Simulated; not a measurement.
# BP (F-43m): V_B-H3, q = 0

One charge state (0) of a complex in BP (F-43m), run in a cell of 64 host atoms with 1 B taken out and 3 H put in.

Method: plane-wave PAW DFT, r2SCAN; relaxation and single points of a defect supercell.

## 1. Set-up

The cell holds 66 atoms: 31 B, 32 P and 3 H. Its edges and angles: a = 9.073 Å, b = 9.073 Å, c = 9.073 Å, α = 90.0°, β = 90.0°, γ = 90.0°. It derives from BP (space group F-43m). Nearest the centre at fractional (0.500, 0.500, 0.500): H64 at 0.53 Å, H65 at 0.53 Å, H66 at 0.53 Å, P8 at 1.96 Å, P53 at 1.96 Å, P31 at 1.96 Å, P46 at 1.96 Å, B57 at 3.21 Å.

The host's dielectric constants go in as inputs: 9.30 for the electrons alone, 9.45 with the ions, computed on the host (DFPT, PBEsol, on the LDA cell), and a cell off the functional's own equilibrium shifts the ionic part.

The cell's shortest repeat is 9.1 Å.

## 2. Relaxation, r2SCAN

Each atom starts 0.05 Å or so off its site in a random direction: a symmetric start keeps its symmetry, and would miss off-centre moves and Jahn–Teller distortions. Forces are taken at the zone centre alone.

q0.relax_smeared/input.yaml

```yaml
crystal:
  lattice:
    - [9.07280782, 0.0, 0.0]
    - [0.0, 0.0, -9.07280782]
    - [0.0, 9.07280782, 0.0]
  atoms:
    - { symbol: B, position: [0.0, 0.0, 0.0] }
    - { symbol: B, position: [0.0, 0.25, 0.25] }
    - { symbol: B, position: [0.25, 0.0, 0.25] }
    - { symbol: B, position: [0.25, 0.25, 0.0] }
    - { symbol: P, position: [0.125, 0.125, 0.375] }
    - { symbol: P, position: [0.125, 0.375, 0.125] }
    - { symbol: P, position: [0.375, 0.125, 0.125] }
    - { symbol: P, position: [0.375, 0.375, 0.375] }
    - { symbol: B, position: [0.0, 0.0, 0.5] }
    - { symbol: B, position: [0.0, 0.25, 0.75] }
    - { symbol: B, position: [0.25, 0.0, 0.75] }
    - { symbol: B, position: [0.25, 0.25, 0.5] }
    - { symbol: P, position: [0.125, 0.125, 0.875] }
    - { symbol: P, position: [0.125, 0.375, 0.625] }
    - { symbol: P, position: [0.375, 0.125, 0.625] }
    - { symbol: P, position: [0.375, 0.375, 0.875] }
    - { symbol: B, position: [0.0, 0.5, 0.0] }
    - { symbol: B, position: [0.0, 0.75, 0.25] }
    - { symbol: B, position: [0.25, 0.5, 0.25] }
    - { symbol: B, position: [0.25, 0.75, 0.0] }
    - { symbol: P, position: [0.125, 0.625, 0.375] }
    - { symbol: P, position: [0.125, 0.875, 0.125] }
    - { symbol: P, position: [0.375, 0.625, 0.125] }
    - { symbol: P, position: [0.375, 0.875, 0.375] }
    - { symbol: B, position: [0.0, 0.5, 0.5] }
    - { symbol: B, position: [0.0, 0.75, 0.75] }
    - { symbol: B, position: [0.25, 0.5, 0.75] }
    - { symbol: B, position: [0.25, 0.75, 0.5] }
    - { symbol: P, position: [0.125, 0.625, 0.875] }
    - { symbol: P, position: [0.125, 0.875, 0.625] }
    - { symbol: P, position: [0.375, 0.625, 0.625] }
    - { symbol: P, position: [0.375, 0.875, 0.875] }
    - { symbol: B, position: [0.5, 0.0, 0.0] }
    - { symbol: B, position: [0.5, 0.25, 0.25] }
    - { symbol: B, position: [0.75, 0.0, 0.25] }
    - { symbol: B, position: [0.75, 0.25, 0.0] }
    - { symbol: P, position: [0.625, 0.125, 0.375] }
    - { symbol: P, position: [0.625, 0.375, 0.125] }
    - { symbol: P, position: [0.875, 0.125, 0.125] }
    - { symbol: P, position: [0.875, 0.375, 0.375] }
    - { symbol: B, position: [0.5, 0.0, 0.5] }
    - { symbol: B, position: [0.5, 0.25, 0.75] }
    - { symbol: B, position: [0.75, 0.0, 0.75] }
    - { symbol: B, position: [0.75, 0.25, 0.5] }
    - { symbol: P, position: [0.625, 0.125, 0.875] }
    - { symbol: P, position: [0.625, 0.375, 0.625] }
    - { symbol: P, position: [0.875, 0.125, 0.625] }
    - { symbol: P, position: [0.875, 0.375, 0.875] }
    - { symbol: B, position: [0.5, 0.5, 0.0] }
    - { symbol: B, position: [0.5, 0.75, 0.25] }
    - { symbol: B, position: [0.75, 0.5, 0.25] }
    - { symbol: B, position: [0.75, 0.75, 0.0] }
    - { symbol: P, position: [0.625, 0.625, 0.375] }
    - { symbol: P, position: [0.625, 0.875, 0.125] }
    - { symbol: P, position: [0.875, 0.625, 0.125] }
    - { symbol: P, position: [0.875, 0.875, 0.375] }
    - { symbol: B, position: [0.5, 0.75, 0.75] }
    - { symbol: B, position: [0.75, 0.5, 0.75] }
    - { symbol: B, position: [0.75, 0.75, 0.5] }
    - { symbol: P, position: [0.625, 0.625, 0.875] }
    - { symbol: P, position: [0.625, 0.875, 0.625] }
    - { symbol: P, position: [0.875, 0.625, 0.625] }
    - { symbol: P, position: [0.875, 0.875, 0.875] }
    - { symbol: H, position: [0.466325, 0.466325, 0.466325] }
    - { symbol: H, position: [0.466325, 0.533675, 0.533675] }
    - { symbol: H, position: [0.533675, 0.466325, 0.533675] }
  host:
    repeats: [2, 2, 2]
    atoms:
      - { symbol: B, position: [0.0, 0.0, 0.0] }
      - { symbol: B, position: [0.0, 0.5, 0.5] }
      # ... 6 more atoms of the perfect host
basis:
  ecutwfc: 500
  xc_grid: 2
hamiltonian:
  xc: r2scan
kpoints:
  mp_grid: { grid: [1, 1, 1] }
scf:
  occupations: { method: fermi_dirac, width: 0.01 }
  max_iter: 80
output:
  forces: true
  charged_corrections:
    epsilon: 9.3
    static_epsilon: 9.45
    defect_position: [0.5, 0.5, 0.5]
relax:
  f_tol: 0.01
  max_steps: 80
  random_displacement: { amplitude: 0.05, seed: 7358 }
checkpoint:
  write: "../q0.relax_smeared.run"
  compress: false
  write_wavefunctions: true
  write_every: 100000
```

Launch:

```bash
> dft run input.yaml --threads 4 --pin off --max-ram 7536MiB --backend cpu --events-out ev --progress --plain --runs-dir out
```

Numbers of over 12 decimals in the logs are rounded to 6 here.

The program printed:

```text
[... repeated set-up lines and file paths are left out, and long positions are rounded to six places ...]
Engine: dft, aarch64-unknown-linux-gnu
Pseudopotentials: kind: paw
Pseudopotential: B, paw, valence charge 3, recommended cutoff 500 eV (meta_gga), B.paw
Pseudopotential: P, paw, valence charge 5, recommended cutoff 500 eV (meta_gga), P.paw
Pseudopotential: H, paw, valence charge 1, recommended cutoff 500 eV (meta_gga), H.paw
Functional definition: r2SCAN
  parameter k0 = 0.174
  parameter k1 = 0.065
  parameter a1 = 4.9479
  exchange = r2scan_x(k0 = k0, k1 = k1, a1 = a1)
  correlation = r2scan_c
Crystal: 66 atoms, lattice volume = 746.836 Å³
Basis set: ecut = 500 eV, 18949 PW (Γ), exchange–correlation on 144×144×144 points (8 copies of the dense FFT grid, shifted against one another)
Bands: 194, of which v1, the nominal top of the filled ones, is band 128 counted from 1 (127 counted from 0)
Symmetry: 1 space group operations
k-points: 1
Non-local potential: B, projectors of the file, l = 0: 2, l = 1: 2, l = 2: 1
Non-local potential: P, projectors of the file, l = 0: 2, l = 1: 2, l = 2: 2
Non-local potential: H, projectors of the file, l = 0: 2, l = 1: 1
PAW form: soft (Blöchl's): semilocal exchange-correlation on the pseudo side does not see the compensation charge
PAW frozen core: B, regenerated for the run's functional (the file was generated under x = pbe(κ = 0.804, μ = 0.219515), c = pbe(β = 0.066725))
PAW frozen core: P, regenerated for the run's functional (the file was generated under x = pbe(κ = 0.804, μ = 0.219515), c = pbe(β = 0.066725))
PAW one-centre angular grid: B, 302 points (default); XC on 160 Gauss nodes
PAW one-centre angular grid: P, 302 points (default); XC on 160 Gauss nodes
PAW one-centre angular grid: H, 302 points (default); XC on 160 Gauss nodes
Initial density: superposition of atomic densities (neutral atoms: chi_scale 0, normalization atom), corrected by the library's trained network
Initial wavefunctions: pseudopotential atomic-orbital guess
Functional: x = r2scan, c = r2scan; τ floored in thin density (d = 2e-4 eV/Å³)
SCF iter   1: F=—  HF=-29209.132896 eV  |F-HF|=—  |Δ(HF+E_count)|=         —  Δρ=8.21e-3  dr2=9.97e-1  dr2_τ=4.52e0  ethr=1.77e-3  ⟨swp⟩=7.0  Hψ=978  notcnv=0  defer=25
preconditioner: auto → Resta (q_TF=auto, 2.282 Å⁻¹)  ε∞=4.6  [insulator: Δε(μ)=0.686 eV  Ē_g=11.507 eV  σ=0.010 eV  W_gap=1.00  n_scr=146 (ndim 8)  ℏωp=21.7 eV  f_vac=0.000  D(μ)=0.00/eV (n_scr^D=0)  ε∞_Penn≈4.6]
SCF iter   2: F=—  HF=-29210.142771 eV  |F-HF|=—  |Δ(HF+E_count)|=    1.01e0  Δρ=5.10e-3  dr2=1.99e-1  dr2_τ=3.28e-3  ethr=3.89e-4  ⟨swp⟩=3.0  Hψ=360  notcnv=0  defer=62
SCF iter   3: F=—  HF=-29210.128690 eV  |F-HF|=—  |Δ(HF+E_count)|=   1.41e-2  Δρ=1.08e-3  dr2=7.25e-3  dr2_τ=5.98e-4  ethr=7.78e-5  ⟨swp⟩=3.0  Hψ=265  notcnv=0  defer=62
SCF iter   4: F=—  HF=-29210.129256 eV  |F-HF|=—  |Δ(HF+E_count)|=   5.67e-4  Δρ=2.14e-4  dr2=3.66e-4  dr2_τ=3.31e-5  ethr=2.83e-6  ⟨swp⟩=3.0  Hψ=313  notcnv=0  defer=62
SCF iter   5: F=—  HF=-29210.129951 eV  |F-HF|=—  |Δ(HF+E_count)|=   6.95e-4  Δρ=5.81e-5  dr2=2.53e-5  dr2_τ=1.65e-6  ethr=1.43e-7  ⟨swp⟩=2.0  Hψ=322  notcnv=0  defer=62
SCF iter   6: F=-29210.129962 eV  HF=-29210.129962 eV  |F-HF|=7.61e-8  |Δ(HF+E_count)|=   1.05e-5  Δρ=1.18e-5  dr2=1.16e-6  dr2_τ=6.59e-8  ethr=9.77e-10  ⟨swp⟩=6.0  Hψ=666  notcnv=0
SCF 1 converged in 6 iterations: F = -29210.129962 eV  dr2 = 1.16e-6
  greatest PAW one-centre occupation: 0.780 electrons in one spin orbital (limit 2), on the P atom at site 45 (counted from 0), in its partial waves of l = 0
relax step   1: F+E_penalty+E_count = -29210.12996164 eV  Δ(F+E_penalty+E_count) = +0.000e0 eV  max|allowed force component| = 5.519e0 eV/Å  Δτ_max = 0.0000 Å  (6 SCF iters, dr2 threshold 2.50e-6 eV, accepted)
[... the SCF cycles and remarks between the steps are left out from here to the last step ...]
relax step   2: F+E_penalty+E_count = -29214.02913945 eV  Δ(F+E_penalty+E_count) = -3.899e0 eV  max|allowed force component| = 2.233e0 eV/Å  Δτ_max = 0.1993 Å  (6 SCF iters, dr2 threshold 1.00e-4 eV, accepted)
relax step   3: F+E_penalty+E_count = -29215.07604666 eV  Δ(F+E_penalty+E_count) = -1.047e0 eV  max|allowed force component| = 4.862e-1 eV/Å  Δτ_max = 0.2000 Å  (6 SCF iters, dr2 threshold 1.00e-4 eV, accepted)
relax step   4: F+E_penalty+E_count = -29215.21685710 eV  Δ(F+E_penalty+E_count) = -1.408e-1 eV  max|allowed force component| = 2.713e-1 eV/Å  Δτ_max = 0.2000 Å  (5 SCF iters, dr2 threshold 1.48e-5 eV, accepted)
relax step   5: F+E_penalty+E_count = -29215.25103292 eV  Δ(F+E_penalty+E_count) = -3.418e-2 eV  max|allowed force component| = 1.396e-1 eV/Å  Δτ_max = 0.0896 Å  (5 SCF iters, dr2 threshold 4.60e-6 eV, accepted)
relax step   6: F+E_penalty+E_count = -29215.25784668 eV  Δ(F+E_penalty+E_count) = -6.814e-3 eV  max|allowed force component| = 5.044e-2 eV/Å  Δτ_max = 0.0234 Å  (4 SCF iters, dr2 threshold 5.17e-6 eV, accepted)
relax step   7: F+E_penalty+E_count = -29215.25911965 eV  Δ(F+E_penalty+E_count) = -1.273e-3 eV  max|allowed force component| = 1.174e-2 eV/Å  Δτ_max = 0.0111 Å  (4 SCF iters, dr2 threshold 3.32e-7 eV, accepted)
SCF iter   1: F=—  HF=-29215.258611 eV  |F-HF|=—  |Δ(HF+E_count)|=         —  Δρ=1.94e-4  dr2=1.71e-4  dr2_τ=3.26e-5  ethr=8.25e-7  ⟨swp⟩=5.0  Hψ=459  notcnv=0  defer=57
SCF iter   2: F=—  HF=-29215.258638 eV  |F-HF|=—  |Δ(HF+E_count)|=   2.73e-5  Δρ=1.07e-4  dr2=4.61e-5  dr2_τ=9.41e-7  ethr=6.68e-8  ⟨swp⟩=2.0  Hψ=228  notcnv=0  defer=57
SCF iter   3: F=—  HF=-29215.259215 eV  |F-HF|=—  |Δ(HF+E_count)|=   5.77e-4  Δρ=1.13e-5  dr2=7.65e-7  dr2_τ=5.13e-8  ethr=1.80e-8  ⟨swp⟩=2.0  Hψ=257  notcnv=0  defer=57
SCF iter   4: F=-29215.259215 eV  HF=-29215.259215 eV  |F-HF|=3.36e-8  |Δ(HF+E_count)|=   1.46e-7  Δρ=2.68e-6  dr2=3.57e-8  dr2_τ=1.57e-9  ethr=3.91e-11  ⟨swp⟩=6.0  Hψ=629  notcnv=0
SCF 8 converged in 4 iterations: F = -29215.259215 eV  dr2 = 3.57e-8
relax step   8: F+E_penalty+E_count = -29215.25921474 eV  Δ(F+E_penalty+E_count) = -9.510e-5 eV  max|allowed force component| = 9.508e-4 eV/Å  Δτ_max = 0.0068 Å  (4 SCF iters, accepted)
NSCF: frozen V_eff on 1 k-points
the band table was solved once a step of the walk had ended and its energy, with any forces and stress, was formed, with the checks that follow a solve (1048 applications of the Hamiltonian). They found nothing against the state; [...]
iter 1 solved again at ethr=1.39e-11 eV; its pass at ethr=3.10e-3 eV (dr2=3.57e-8 eV) is discarded
SCF iter   1: F=—  HF=-29215.259215 eV  |F-HF|=—  |Δ(HF+E_count)|=         —  Δρ=2.68e-6  dr2=3.57e-8  dr2_τ=1.57e-9  ethr=1.39e-11  ⟨swp⟩=1.0  Hψ=542  notcnv=0
SCF iter   2: F=-29215.259215 eV  HF=-29215.259215 eV  |F-HF|=1.32e-8  |Δ(HF+E_count)|=   2.48e-8  Δρ=1.68e-6  dr2=1.44e-8  dr2_τ=4.82e-10  ethr=1.39e-11  ⟨swp⟩=3.0  Hψ=430  notcnv=0
SCF 9 converged in 2 iterations: F = -29215.259215 eV  dr2 = 1.44e-8
NSCF: frozen V_eff on 1 k-points
the band table was solved once a step of the walk had ended and its energy, with any forces and stress, was formed, with the checks that follow a solve (746 applications of the Hamiltonian). They found nothing against the state; [...]
SCF converged after 2 iterations
Free energy (F): -29215.259215 eV
Harris-Foulkes:  -29215.259215 eV  (|F-HF|=1.32e-8)
Internal energy: -29215.259215 eV  (E = F + TS)
E sigma→0 (E₀):  -29215.259215 eV
Fermi energy:    10.060184 eV
--- Per-component energies (eV) ---
  E_band       = 607.155557
  E_kinetic    = 3924.849321
  E_local      = -2221.072576  (includes V_loc(G=0)·N_el)
  E_nonlocal   = 1406.338803
  E_hartree    = 574.605512
  E_xc         = -2920.400454
  E_vxc        = -3470.175908  (∫ρ·V_xc dr)
  E_paw        = -20909.821350  (= ΣΔE_a)
  E_vpaw       = -340.376007  (= ΣTr[D̂ρ^β])
  E_aug_tail   = -0.001372  (compensation charges beyond the density's cutoff)
  E_vtau       = 158.382388  (kinetic-family band-sum trace: ∫τ·v_τ [+ j·A + Jᵃ·Aᵃ] dr)
  E_ewald      = -9066.278446
  E_core_change = -3.478653  (= ΣΔE_core)
  E_smearing   = -0.000000  (= −TS)
  E_closure    = 0.000000  (closes the sum)
  Σ components = -29215.259215   (vs F -29215.259215, Δ=0.00e0)
--- Forces (eV/Å), atoms counted from 1 ---
  atom   1  B      0.00036842     0.00000676    -0.00000731
  atom   2  B      0.00034260     0.00003666    -0.00024510
  [... 5 atoms left out ...]
  atom   8  P     -0.00009620     0.00009155     0.00029712
  [... 18 atoms left out ...]
  atom  27  B     -0.00045740     0.00058874    -0.00066208
  [... 3 atoms left out ...]
  atom  31  P     -0.00040778     0.00016813    -0.00002549
  [... 10 atoms left out ...]
  atom  42  B      0.00061084     0.00031899     0.00026474
  [... 1 atom left out ...]
  atom  44  B     -0.00029613     0.00027631     0.00004839
  [... 1 atom left out ...]
  atom  46  P     -0.00011243     0.00021849     0.00025975
  [... 6 atoms left out ...]
  atom  53  P     -0.00026482     0.00050960     0.00049762
  [... 10 atoms left out ...]
  atom  64  H      0.00017048    -0.00005447    -0.00022178
  atom  65  H     -0.00020268    -0.00005930     0.00014583
  atom  66  H     -0.00070652     0.00022768     0.00042150
  max |Σ_I F_I| component: 2.76e-3 eV/Å
--- Band table (eV) ---
  k-point 0: bands = ["-7.1206", "-5.6455", "-5.6453", "-5.5720", [... 186 left out ...] "16.2621", "16.3326", "16.3409", "16.3410"]
--- Relaxed structure (8 steps of the walk, 8 accepted, 0 SCFs on fresh bases) ---
  F+E_penalty+E_count = -29215.25921474 eV   max|allowed force component| = 9.508e-4 eV/Å
  atoms:
    - { symbol: B, position: [-0.001103, -0.000933, 0.000800] }
    - { symbol: B, position: [-0.001306, 0.249345, 0.250253] }
    [... 5 atoms left out ...]
    - { symbol: P, position: [0.361690, 0.361857, 0.359128] }
    [... 18 atoms left out ...]
    - { symbol: B, position: [0.248013, 0.499302, 0.751685] }
    [... 3 atoms left out ...]
    - { symbol: P, position: [0.361715, 0.640747, 0.637996] }
    [... 10 atoms left out ...]
    - { symbol: B, position: [0.499127, 0.248201, 0.751665] }
    [... 1 atom left out ...]
    - { symbol: B, position: [0.754012, 0.244636, 0.501094] }
    [... 1 atom left out ...]
    - { symbol: P, position: [0.640589, 0.361901, 0.637970] }
    [... 6 atoms left out ...]
    - { symbol: P, position: [0.628785, 0.628959, 0.370904] }
    [... 10 atoms left out ...]
    - { symbol: H, position: [0.461587, 0.461750, 0.417886] }
    - { symbol: H, position: [0.461673, 0.582112, 0.538056] }
    - { symbol: H, position: [0.582107, 0.461918, 0.537957] }
```

Run time: 43 s. Hardware: 4 threads of Arm Neoverse V2, shared host; peak memory 1.1 GiB.

Step by step:

| step | energy less that of the first step (eV) | largest force component (eV/Å) |
| --- | --- | --- |
| 1 | 0.0000 | 5.5192 |
| 2 | -3.8992 | 2.2327 |
| 3 | -4.9461 | 0.4862 |
| 4 | -5.0869 | 0.2713 |
| 5 | -5.1211 | 0.1396 |
| 6 | -5.1279 | 0.0504 |
| 7 | -5.1292 | 0.0117 |
| 8 | -5.1293 | 0.0010 |

The atoms that moved most (Å, from the sites as typed, ahead of the random displacement, the mean shift of all atoms taken out):

| atom | dx | dy | dz | length |
| --- | --- | --- | --- | --- |
| H66 | 0.442 | 0.039 | 0.039 | 0.445 |
| H65 | -0.040 | 0.040 | -0.440 | 0.444 |
| H64 | -0.040 | -0.439 | 0.041 | 0.443 |
| P8 | -0.118 | -0.144 | 0.118 | 0.221 |
| P31 | -0.118 | 0.118 | -0.144 | 0.220 |
| P46 | 0.144 | 0.118 | 0.118 | 0.220 |
| P53 | 0.037 | -0.037 | -0.037 | 0.064 |
| B58 | 0.039 | 0.048 | 0.010 | 0.062 |

The largest force component ends at 0.0010 eV/Å, within the tolerance of 0.01 eV/Å. The energy fell by 5.13 eV, counted from the randomly displaced start.

Neighbours of the ideal centre at the end:

| atom | distance (Å) |
| --- | --- |
| H66 | 0.890 |
| H65 | 0.892 |
| H64 | 0.893 |
| P53 | 2.026 |
| P46 | 2.183 |
| P31 | 2.185 |
| P8 | 2.186 |
| B59 | 3.214 |
| B51 | 3.215 |
| B50 | 3.216 |
| B42 | 3.230 |
| B27 | 3.231 |
| B12 | 3.232 |
| B58 | 3.267 |
| B44 | 3.268 |
| B57 | 3.268 |

Neighbours of the added atoms: H64: P8 1.39, H65 1.54, H66 1.54 Å; H65: P31 1.39, H64 1.54, H66 1.54 Å; H66: P46 1.39, H64 1.54, H65 1.54 Å.

(Part 1 of 2 ends here.)

[Logs are printed without paths, hosts, clocks, repeated set-up lines and the standing remarks that a program may print on its own settings, such as how far it seeks lower states.]

[Hosts, paths, dates, database ids (printed as entryN), source tags and the programs' standing remarks are cut or masked in the printed files.]

[A defect's name tells the site on which it was built; relaxed atoms can leave that site.]

[For some hosts the program warned that the k-mesh of the response run may be too coarse for force constants and the static dielectric constant; such warnings are not shown here.]
